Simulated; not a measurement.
# Angle-resolved view of the (100) face of bcc Ta (10-atom slab), part 2 of 3

How far below the vacuum do the levels of the (100) face of bcc Ta (10-atom slab) lie, and where along the normal do they sit? Spin–orbit coupling is left out of the bands unless a step names it.

DFT, PBEsol, plane-wave PAW, default files, scalar-relativistic.

So far, work function, upper face (eV): step 2 (relaxation) 3.86.

## Step 3: Layer-resolved bands, DOS and potential

The main run: bands along the zone's path, each state's share in the top and middle regions, the DOS and the planar potential.

Input file input.yaml:

```yaml
crystal:
  lattice:
    - [3.30256, 0.0, 0.0]
    - [0.0, 3.30256, 0.0]
    - [0.0, 0.0, 27.86152]
  atoms:
    - { symbol: Ta, position: [1.0, 1.0, 0.7582132562] }
    - { symbol: Ta, position: [0.5, 0.5, 0.7072027177] }
    - { symbol: Ta, position: [1.0, 1.0, 0.6487945878] }
    - { symbol: Ta, position: [0.5, 0.5, 0.588901108] }
    - { symbol: Ta, position: [1.0, 1.0, 0.529633703] }
    - { symbol: Ta, position: [0.5, 0.5, 0.470366297] }
    - { symbol: Ta, position: [1.0, 1.0, 0.411098892] }
    - { symbol: Ta, position: [0.5, 0.5, 0.3512054122] }
    - { symbol: Ta, position: [1.0, 1.0, 0.2927972823] }
    - { symbol: Ta, position: [0.5, 0.5, 0.2417867438] }
kpoints:
  mp_grid: { grid: [12, 12, 1] }
scf:
  occupations: { method: fermi_dirac, width: 0.05 }
  n_extra_bands: 12
hamiltonian:
  xc: pbesol
  pseudopotentials: { kind: paw }
output:
  forces: true
  write_potential: true
  volumetric_format: []
  efg: { contact_densities: true }
  dos:
    projected: true
    de: 0.05
    e_range: [-30, 12]
    method: { smearing: { sigma: 0.15, scheme: gaussian } }
  eigenstates:
    kpoints:
      - [0.5, 0.5, 0.0]
      - [0.475, 0.475, 0.0]
      - [0.45, 0.45, 0.0]
      - [0.425, 0.425, 0.0]
      - [0.4, 0.4, 0.0]
      - [0.375, 0.375, 0.0]
      # [... 40 more points ...]
      - [0.5, 0.42857143, 0.0]
      - [0.5, 0.46428571, 0.0]
    e_range: [-8.0, 4.0]
    unfold:
      supercell_matrix: [[1, 0, 0], [0, 1, 0], [0, 0, 1]]
      layers:
        axis: 3
        edges: [0.098219, 0.322001, 0.419784, 0.580216, 0.677998, 0.90178]
```

Command:

```
dft run input.yaml --threads 4 --pin off --max-ram 12288MiB --backend cpu --events-out ev --progress --plain --runs-dir out
```

Numbers of over 12 decimals in the logs are rounded to 6 here.

The log of the run:

```text
[...]
Ta: output.efg is read without spin–orbit coupling, which moves field gradients at and beside such atoms by some per cent and up to a factor of two; PAW files take it under magnetization.noncollinear and magnetization.spin_orbit
[...]
Crystal: 10 atoms, lattice volume = 303.883 Å³
Basis set: ecut = 420 eV, 6005 PW (Γ), exchange–correlation on 48×48×384 points (8 copies of the dense FFT grid, shifted against one another)
Bands: 77, of which v1, the nominal top of the filled ones, is band 65 counted from 1 (64 counted from 0)
Symmetry: 16 space group operations
[...]
k-points: 28 of 144
[...]
SCF iter   1: F=—  HF=-98061.718716 eV  |F-HF|=—  |Δ(HF+E_count)|=         —  Δρ=1.41e-2  dr2=2.79e1  ethr=1.77e-3  ⟨swp⟩=9.3  Hψ=10146  notcnv=0  defer=22
[...]
SCF iter   9: F=-98061.222830 eV  HF=-98061.222830 eV  |F-HF|=2.38e-8  |Δ(HF+E_count)|=   6.33e-8  Δρ=2.30e-6  dr2=6.38e-8  ethr=7.69e-11  ⟨swp⟩=25.4  Hψ=19971  notcnv=0
SCF 1 converged in 9 iterations: F = -98061.222830 eV  dr2 = 6.38e-8
[...]
NSCF: frozen V_eff on 48 k-points
[...]
SCF converged after 9 iterations
Free energy (F): -98061.222830 eV
[...]
Internal energy: -98061.119134 eV  (E = F + TS)
E sigma→0 (E₀):  -98061.170982 eV
Entropy (-TS):   -0.103696 eV (-10.370 meV/atom)
Fermi energy:    9.561844 eV
[...]
--- Forces (eV/Å), atoms counted from 1 ---
  atom   1  Ta    -0.00000000     0.00000000     0.01053207
  atom   2  Ta    -0.00000000    -0.00000000    -0.03876667
  atom   3  Ta    -0.00000000     0.00000000    -0.00682399
  atom   4  Ta    -0.00000000    -0.00000000    -0.21848568
  atom   5  Ta     0.00000000     0.00000000     0.05256387
  atom   6  Ta     0.00000000     0.00000000    -0.05256387
  atom   7  Ta    -0.00000000     0.00000000     0.21848568
  atom   8  Ta    -0.00000000     0.00000000     0.00682399
  atom   9  Ta    -0.00000000    -0.00000000     0.03876667
  atom  10  Ta    -0.00000000     0.00000000    -0.01053207
  max |Σ_I F_I| component: 4.51e-17 eV/Å
--- PAW observables at the nuclei: V_zz in 10²¹ V/m², potentials from the cell's mean, atoms counted from 1 ---
  atom   1  Ta V_zz =   +30.586787   η = 0.0000   by run symmetry: allowed
            electrostatic potential = -14489.187578 V   contact ρ = 8144308.572587 e/Å³
  atom   2  Ta V_zz =   +13.379827   η = 0.0000   by run symmetry: allowed
            electrostatic potential = -14490.381146 V   contact ρ = 8144273.189983 e/Å³
  atom   3  Ta V_zz =    -7.969626   η = 0.0000   by run symmetry: allowed
            electrostatic potential = -14490.125922 V   contact ρ = 8144249.778492 e/Å³
  atom   4  Ta V_zz =    +1.704217   η = 0.0000   by run symmetry: allowed
            electrostatic potential = -14490.161267 V   contact ρ = 8144252.440636 e/Å³
  atom   5  Ta V_zz =    -1.112903   η = 0.0000   by run symmetry: allowed
            electrostatic potential = -14490.256617 V   contact ρ = 8144251.987001 e/Å³
  atom   6  Ta V_zz =    -1.112903   η = 0.0000   by run symmetry: allowed
            electrostatic potential = -14490.256617 V   contact ρ = 8144251.987001 e/Å³
  atom   7  Ta V_zz =    +1.704217   η = 0.0000   by run symmetry: allowed
            electrostatic potential = -14490.161267 V   contact ρ = 8144252.440636 e/Å³
  atom   8  Ta V_zz =    -7.969626   η = 0.0000   by run symmetry: allowed
            electrostatic potential = -14490.125922 V   contact ρ = 8144249.778492 e/Å³
  atom   9  Ta V_zz =   +13.379827   η = 0.0000   by run symmetry: allowed
            electrostatic potential = -14490.381146 V   contact ρ = 8144273.189983 e/Å³
  atom  10  Ta V_zz =   +30.586787   η = 0.0000   by run symmetry: allowed
            electrostatic potential = -14489.187578 V   contact ρ = 8144308.572587 e/Å³
--- Band table (eV; the first three rows and the last of 28) ---
  k-point 0: bands = [... 61 lower, 10.1270, 10.1954, 10.1954, 10.2342, 10.2342, 10.3134, 10.3134, 10.3661, ... 8 higher]
  k-point 1: bands = [... 61 lower, 9.8777, 10.0062, 10.0224, 10.0860, 10.1681, 10.3289, 10.4768, 10.5005, ... 8 higher]
  k-point 2: bands = [... 61 lower, 9.4165, 9.6456, 9.8157, 9.8669, 9.9416, 10.1275, 10.4141, 10.6364, ... 8 higher]
  k-point 27: bands = [... 61 lower, 8.5411, 9.0708, 9.0708, 9.8238, 9.8238, 10.6678, 10.6678, 11.8002, ... 8 higher]
```

It took 74 s on 4 threads of AMD EPYC (Zen 3), shared host; peak memory 1.3 GiB.

Reading the cycles: dr2 is the Hartree energy of the density residual (eV), the measure of convergence; HF is the Harris–Foulkes estimate of the energy, which meets the free energy F at convergence.

This step gave:

```yaml
free_energy: -98061.2228 eV
energy_at_zero_smearing: -98061.1710 eV
smearing_term_ts: 0.1037 eV
fermi_energy: 9.562 eV
zero_of_energy: Fermi level
share_of_occupied_states_in_no_projected_shell: 0.0174 of the occupied states in the window
dos_at_the_fermi_level: 12.26 states/eV/cell
work_function_upper_face: 3.866 eV
work_function_lower_face: 3.866 eV
```

A(k,E), total over k along the path and E. Zero: Fermi level.

Values in eV⁻¹, 12 rows by 16 columns, each cell a mean:
```
 2.2  2.9  1.9  2.0  2.1  4.6  4.4  5.0  5.5  6.1  4.6  3.4  1.6  1.2  3.0  2.0
 2.5  2.9  4.4  4.3  4.9  7.2 12.6  9.3  4.7  3.4  4.4  4.9  6.0  4.3  2.6  2.5
 2.7  3.1  1.8  2.8  7.1  8.4  5.8  7.9  7.0  6.5  5.8  4.9  5.1  5.0  3.9  2.7
 5.7  7.6  9.6  9.0  6.0  3.1  1.4  1.9  6.0  7.8  6.6  6.6  5.0  7.2  7.5  5.8
12.8 11.5 10.2  8.0  3.3  1.5  1.3  1.4  2.1  3.3  6.2  7.3  8.7  8.0 10.0 12.7
 2.6  3.9  5.7  6.5  5.3  3.1  2.1  2.3  2.2  2.7  1.1  0.5  0.8  3.4  4.2  2.7
 2.5  3.1  3.6  3.2  5.0  6.0  5.3  5.7  6.6  4.3  3.6  3.1  5.1  6.6  3.3  2.5
 4.2  3.3  1.6  1.5  1.5  2.7  4.2  3.7  2.1  2.7  4.7  7.5  6.3  2.9  3.7  4.2
 0.4  0.4  1.4  1.7  1.3  0.9  0.6  0.6  1.2  2.2  3.2  1.2  0.3  0.2  0.2  0.4
 0.1  0.1  0.1  1.4  1.4  1.0  1.2  1.0  1.2  2.0  0.3  0.1  0.1  0.1  0.1  0.1
 0.0  0.0  0.1  0.2  1.7  1.3  1.2  1.2  1.8  0.6  0.1  0.1  0.1  0.0  0.0  0.0
 0.0  0.0  0.0  0.0  0.3  1.9  1.6  2.0  0.8  0.1  0.0  0.0  0.0  0.0  0.0  0.0
```
Columns: k along the path (Å⁻¹) from 0 to 3.25; rows upwards: E (eV) from -7.7 to 2.03.

A(k,E), top over k along the path and E. Zero: Fermi level.

Ten even steps from '_' (0.01 eV⁻¹) to '@' (3.24 eV⁻¹), each cell a mean:
```
..##--..----........::......::::--++++--::....______..++++..
__..##::__..::....::::------::==++--........::..__--==--..__
____..%%**--------++**%%%%%%##==::..::::::----++++--::::____
______..==######%%##**##@@##++------::....__..--**++--______
......______..::--==**##**%%**==--::::--======--::::........
::..........::------==::..::++##==----......::::::::--::..::
----==++======----==..______..--####**##**==::..::--==++==--
@@@@@@%%##++--====..__________..::++**++++##==--::::--++%%@@
++++++**####==--..______________......==++==##%%##++++##**++
::::--==--==**--..____________........________..::==++----::
____..::--==++**--::::..............____________..==::..____
::::::::::::::--**==--::::::----::........__::====--::::::::
__................====------==++====----==++==::==--::..____
::::::..__....__....::------::......::::::::--==::....::::::
....____........____............__....--====--..________....
__________..____..______________......::____________________
____________....____..______....__....______________________
______________....______________....________________________
________________......______....____________________________
________________....__......__....__________________________
____________________..______....____________________________
______________________......________________________________
```
Columns: k along the path (Å⁻¹) from 0 to 3.25; rows upwards: E (eV) from -7.7 to 2.03.

A(k,E), middle over k along the path and E. Zero: Fermi level.

Values in eV⁻¹, 12 rows by 16 columns, each cell a mean:
```
0.18 0.09 0.14 0.22 0.42 1.45 1.39 1.66 1.36 1.45 1.34 1.11 0.37 0.07 0.08 0.17
1.19 0.49 0.22 0.30 0.50 1.55 3.38 2.36 1.11 0.77 1.29 1.51 1.21 0.33 0.47 1.19
0.69 1.18 0.57 0.69 2.19 2.07 0.69 1.39 2.16 2.37 1.74 1.17 1.65 1.62 1.36 0.69
1.56 2.15 3.46 3.00 1.64 0.56 0.38 0.44 1.07 1.55 1.84 2.36 1.94 2.54 2.01 1.56
3.61 3.16 2.53 2.44 0.77 0.39 0.35 0.36 0.48 0.72 1.07 1.11 1.66 2.06 2.96 3.62
0.64 0.99 1.22 1.07 1.61 0.91 0.55 0.65 0.63 0.78 0.34 0.11 0.15 0.50 1.02 0.65
0.82 0.84 1.03 0.86 0.98 1.61 1.67 1.71 1.75 1.06 0.88 0.54 1.47 1.91 0.91 0.82
0.96 0.83 0.36 0.45 0.34 0.49 0.76 0.63 0.40 0.60 1.40 2.41 1.60 0.79 0.95 0.97
0.11 0.12 0.41 0.44 0.35 0.20 0.13 0.14 0.30 0.65 0.74 0.24 0.08 0.05 0.06 0.11
0.02 0.02 0.04 0.36 0.40 0.27 0.28 0.26 0.40 0.49 0.08 0.03 0.02 0.02 0.02 0.02
0.01 0.01 0.01 0.06 0.43 0.37 0.43 0.42 0.39 0.19 0.02 0.02 0.01 0.01 0.01 0.01
0.01 0.01 0.01 0.01 0.10 0.47 0.29 0.43 0.26 0.02 0.01 0.01 0.01 0.01 0.01 0.01
```
Columns: k along the path (Å⁻¹) from 0 to 3.25; rows upwards: E (eV) from -7.7 to 2.03.

Peaks of A(k,E) at the labelled points: for each region the eleven nearest the zero at most, each over 6 % of that point's highest, and the highest may be left out; weight and spread sum the levels within three half widths or 0.3 eV, so near peaks share levels. Peaks of the spectral function, the first 40 of 85 rows:

```tsv
point	weight on	E (eV)	A (1/eV)	weight near the peak	rms spread of levels (eV)
M	total	-3.86	8.379	2	0
M	total	-3.02	8.187	2	0
M	total	-2.08	9.261	2	0
M	total	-1.64	19.76	10	0.124
M	total	-1.42	20.49	10	0.134
M	total	-1.02	9.909	4	0.132
M	total	-0.5	8.521	2	0
M	total	0.26	8.3	2	0
M	total	1.1	8.178	2	0
M	top	-3.86	1.905	0.463	0
M	top	-3.02	2.055	0.507	0
M	top	-2.08	2.059	0.471	0
M	top	-1.42	4.671	2.039	0.122
M	top	-1.3	4.211	2.413	0.176
M	top	-1.02	2.797	1.317	0.131
M	top	-0.5	1.745	0.406	0
M	top	0.26	1.147	0.27	0
M	top	1.1	0.7	0.158	0
M	middle	-4.28	3.019	0.748	0
M	middle	-3.86	0.786	0.159	0
M	middle	-3.02	2.895	0.717	0
M	middle	-2.08	2.067	0.423	0
M	middle	-1.6	7.483	3.026	0.108
M	middle	-1.42	4.89	2.84	0.119
M	middle	-1.02	2.727	0.9	0.127
M	middle	-0.5	2.451	0.579	0
M	middle	0.26	2.013	0.48	0
M	middle	1.1	4.293	1.074	0
Γ	total	-2.96	5.826	2	0.067
Γ	total	-2.86	5.776	3	0.165
Γ	total	-2.58	4.734	2	0.131
Γ	total	-1.62	4.191	1	0
Γ	total	-0.48	4.507	1	0
Γ	total	0	8.925	2	0.004
Γ	total	0.66	24.59	13	0.153
Γ	total	0.9	13.8	10	0.141
Γ	total	1.38	9.281	2	0
Γ	total	1.72	4.957	1	0
Γ	top	-2.86	1.23	0.585	0.153
Γ	top	-2.58	0.719	0.354	0.128
```

The DOS has structure finer than the step of the table below, so its rows give means over 0.5 eV, whole bins alone (the curve runs from -9.62 to 1.77 eV). Peaks (eV: height): total -3.02: 11.9, -1.52: 17.0, 0.57: 11.3; Ta 5d -3.02: 9.80, -1.52: 16.3, 0.57: 9.92; Ta 6s -6.03: 1.21, -5.53: 1.62, -4.33: 2.55, -0.03: 1.24; Ta 6p* -0.53: 0.802, -0.03: 1.04, 0.78: 0.860, 1.57: 0.791.

* holds the states left over by the projection beside any projected weight of its own. The DOS by E, zero at the Fermi level; means over each step; values in states/eV/cell:

```tsv
E (eV)	total	Ta 5d	Ta 6s	Ta 6p*
-8.5	0	0	2.9e-6	0
-8.0	0.0466	5.8e-5	0.0463	3.0e-4
-7.5	0.360	0.00184	0.353	0.00448
-7.0	0.628	0.00978	0.606	0.0128
-6.5	0.923	0.0346	0.862	0.0259
-6.0	1.04	0.0749	0.934	0.0331
-5.5	1.67	0.221	1.39	0.0591
-5.0	1.95	0.464	1.42	0.0644
-4.5	4.36	2.08	2.17	0.110
-4.0	6.29	4.09	2.08	0.122
-3.5	8.48	6.37	1.94	0.170
-3.0	10.3	8.54	1.57	0.229
-2.5	6.46	5.69	0.612	0.152
-2.0	7.62	7.15	0.270	0.199
-1.5	15.7	15.0	0.287	0.419
-1.0	14.2	13.0	0.656	0.521
-0.5	14.1	12.3	1.07	0.734
0.0	11.0	9.12	1.03	0.830
0.5	10.1	8.83	0.600	0.695
1.0	7.81	6.65	0.515	0.646
1.5	5.50	4.37	0.477	0.650
```

Sums over each group's atoms; a table of it gives point samples, which can step over narrow peaks. The DOS of the group by E, zero at the Fermi level; 7 of 10 lines; values in states/eV:

```tsv
E (eV)	other layers: Ta 5d	middle: Ta 5d	layer 1: Ta 5d	layer 2: Ta 5d	layer 3: Ta 5d	other layers: Ta 6s	middle: Ta 6s
-9.57	0	0	0	0	0	0	0
-8.97	0	0	0	0	0	0	0
-8.38	0	0	0	0	0	0	0
-7.97	9.9e-6	0	0	6.0e-6	0	0.0113	0.00674
-7.38	0.00129	3.7e-4	3.1e-4	4.4e-4	1.9e-4	0.199	0.0624
-6.78	0.00804	0.00423	0.00205	0.00163	0.00104	0.338	0.0607
-6.17	0.0371	0.0152	0.00713	0.00702	0.00674	0.519	0.192
-5.58	0.113	0.0376	0.0176	0.0193	0.0236	0.707	0.357
-5.17	0.161	0.0564	0.0248	0.0314	0.0366	0.737	0.226
-4.58	0.770	0.268	0.107	0.164	0.211	1.09	0.393
-3.98	2.03	0.725	0.264	0.497	0.483	1.00	0.408
-3.38	3.50	1.04	0.766	0.931	0.738	1.00	0.306
-2.77	3.55	1.52	0.513	0.864	0.687	0.507	0.208
-2.38	2.27	0.834	0.336	0.517	0.477	0.197	0.0664
-1.77	5.85	1.44	1.64	1.36	1.07	0.124	0.0268
-1.18	6.51	3.00	1.27	1.22	1.26	0.225	0.0536
-0.57	6.66	3.31	1.37	0.930	1.24	0.501	0.267
0.03	5.09	2.22	0.996	0.664	0.805	0.591	0.239
0.42	4.53	1.04	1.84	0.622	0.646	0.278	0.0794
1.02	3.18	0.685	1.48	0.397	0.540	0.234	0.0239
1.62	2.38	0.898	0.919	0.266	0.584	0.292	0.0288
```

This run's widths, added to any smearing of the DOS itself: Gaussian 0.2 eV, Lorentzian 0.05 eV plus 0.03 an eV of depth. The intensity by binding energy, zero at the Fermi level; values in % of the maximum within 13 eV:

```tsv
binding energy (eV)	21.2 eV	100 eV	900 eV	1486.7 eV	5950 eV
-1.0	0.739	0.744	0.753	0.754	0.780
-0.5	1.53	1.53	1.56	1.57	1.62
0.0	34.4	33.9	35.2	35.3	36.7
0.5	82.1	81.1	83.5	83.7	85.8
1.0	85.2	85.4	85.7	85.7	86.6
1.5	99.0	99.3	98.8	98.8	98.8
2.0	48.7	51.2	48.3	48.1	48.2
2.5	40.1	40.4	40.8	40.8	42.0
3.0	55.6	56.4	57.3	57.5	60.4
3.5	41.4	43.8	43.1	43.2	46.8
4.0	26.3	27.8	28.6	28.7	32.8
4.5	13.9	15.4	16.2	16.4	20.7
5.0	4.38	5.65	6.02	6.12	9.18
5.5	2.21	3.42	3.73	3.82	6.67
6.0	1.07	1.95	2.15	2.22	4.27
6.5	0.624	1.37	1.55	1.61	3.36
7.0	0.365	0.889	1.02	1.06	2.29
7.5	0.241	0.549	0.635	0.659	1.41
8.0	0.174	0.259	0.284	0.291	0.500
8.5	0.139	0.168	0.176	0.178	0.247
9.0	0.115	0.133	0.137	0.139	0.180
9.5	0.0977	0.110	0.113	0.114	0.143
```

Maxima picked by a test of local sharpness, so broad peaks and shoulders can be missing; peaks within 0.45 eV of a curve's cut are left out. Valence peaks, by row:

```tsv
photon energy (eV)	binding energy (eV)	height (% of the maximum within 13 eV)	main shell	its share (%)
21.2	3	56.1	Ta 5d	99.79
21.2	1.45	100	Ta 5d	99.86
21.2	0.7	87.49	Ta 5d	99.74
100	3	56.82	Ta 5d	97.05
100	1.5	100	Ta 5d	99.49
100	0.7	87.5	Ta 5d	98.52
900	3	57.84	Ta 5d	96.67
900	1.45	100	Ta 5d	99.42
900	0.65	88.64	Ta 5d	98.32
1487	3	57.97	Ta 5d	96.49
1487	1.45	100	Ta 5d	99.38
1487	0.65	88.78	Ta 5d	98.22
5950	3	60.93	Ta 5d	90.98
5950	1.45	100	Ta 5d	98.41
5950	0.65	90.62	Ta 5d	95.39
```

(Continued in part 3 of 3.)

[Logs are printed without paths, hosts, clocks, repeated set-up lines and the standing remarks that a program may print on its own settings, such as how far it seeks lower states.]

[Hosts, paths, dates, database ids (printed as entryN), source tags and the programs' standing remarks are cut or masked in the printed files.]

[Maps of the electrostatic potential energy from the program leave out the sawtooth potential of an applied field or a dipole correction, so their vacuum need not be flat; work functions include it.]
